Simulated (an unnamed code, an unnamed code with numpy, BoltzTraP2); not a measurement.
# ThSeO: pressure against V/V0, fitted and tested on a withheld row

System: ThSeO, 2 Th, 2 Se and 2 O in the cell, space group P4/nmm. Cell as run: a = 4.038, b = 4.038, c = 7.030 Å, angles 90.0, 90.0, 90.0°, 6 atoms. From the study “ThSeO: band edges against volume”.

Method: DFT LDA, scalar-relativistic, plane waves, PAW (unnamed code). Settings shared by all rows: cutoff 420 eV, 8×8×4 k-mesh, Gaussian occupations. A parabola through the 4 points from -7.8 to 0.8 GPa with the conduction minimum at Γ gives a gap of 0.54 eV and a slope of -28 meV/GPa at zero pressure. Semilocal functionals usually give gaps that are too small, and light masses that are too light along with them. Spin–orbit coupling is left out, which can shift and split bands of the heavier elements.

Computed values, one withheld:

| V/V0 | pressure (GPa) |
| --- | --- |
| 0.95 | 0.77 |
| 0.975 | -2.66 |
| 1 | ? |
| 1.025 | -7.77 |
| 1.05 | -9.04 |

Fit the rows given and predict the pressure at V/V0 = 1.

**Law.** The bulk modulus is B = −dP/d ln V, and it changes with volume, so the pressure is fitted as a parabola in u = ln(V/1). In symbols, P = c0 + c1 u + c2 u², with pressure in GPa.

**Fit.** Least squares on 4 rows gives c0 = -5.5699, c1 = -97.7377 and c2 = 522.81.

| V/V0 | u | computed | fit | computed − fit |
| --- | --- | --- | --- | --- |
| 0.95 | -0.051293 | 0.77 | 0.819 | -0.049 |
| 0.975 | -0.025318 | -2.66 | -2.760 | 0.100 |
| 1.025 | 0.024693 | -7.77 | -7.665 | -0.105 |
| 1.05 | 0.04879 | -9.04 | -9.094 | 0.054 |

At V = 1, where u = 0, the slope gives B = −dP/d ln V = 97.7 GPa. The fit crosses zero pressure at u = -0.0458, V = 0.9553.

**Prediction.** At V/V0 = 1, u = 0, so the law predicts -5.570 GPa. The computed value is -5.74 GPa, 0.170 below the prediction (3.1 % of it). The row lies between fitted rows, so this is an interpolation.

Measured cost of this study's runs, whether or not they are used above (LDA, ThSeO, 6 atoms), all on 4 threads of Arm Neoverse V2, shared host:

| program | run | k-mesh | cutoff | dense mesh | runs | wall time |
| --- | --- | --- | --- | --- | --- | --- |
| unnamed code | SCF | 4×4×4 | 420 eV | – | 1 | 1.4 s |
| unnamed code | relaxation of atoms | 8×8×4 | 420 eV | – | 1 | 19 s |
| unnamed code | SCF, dense-mesh levels and bands, from a saved state | 8×8×4 | 420 eV | 10×10×6 | 5 | 7.3 to 7.9 s each |
| unnamed code | SCF and states at listed k-points, from a saved state | 8×8×4 | 420 eV | – | 5 | 6.3 to 7.2 s each |
| BoltzTraP2 | BoltzTraP2 interpolation and integration | – | – | 10×10×6 | 3 | 3.2 to 4.1 s each |
| unnamed code | cell relaxation | 8×8×4 | 420 eV | – | 4 | 19 to 41 s each |

Each time is that of one step. Some steps read the files of earlier runs, which need not all be listed here.

[Hosts, paths, dates, database ids (printed as entryN), source tags and the programs' standing remarks are cut or masked in the printed files.]
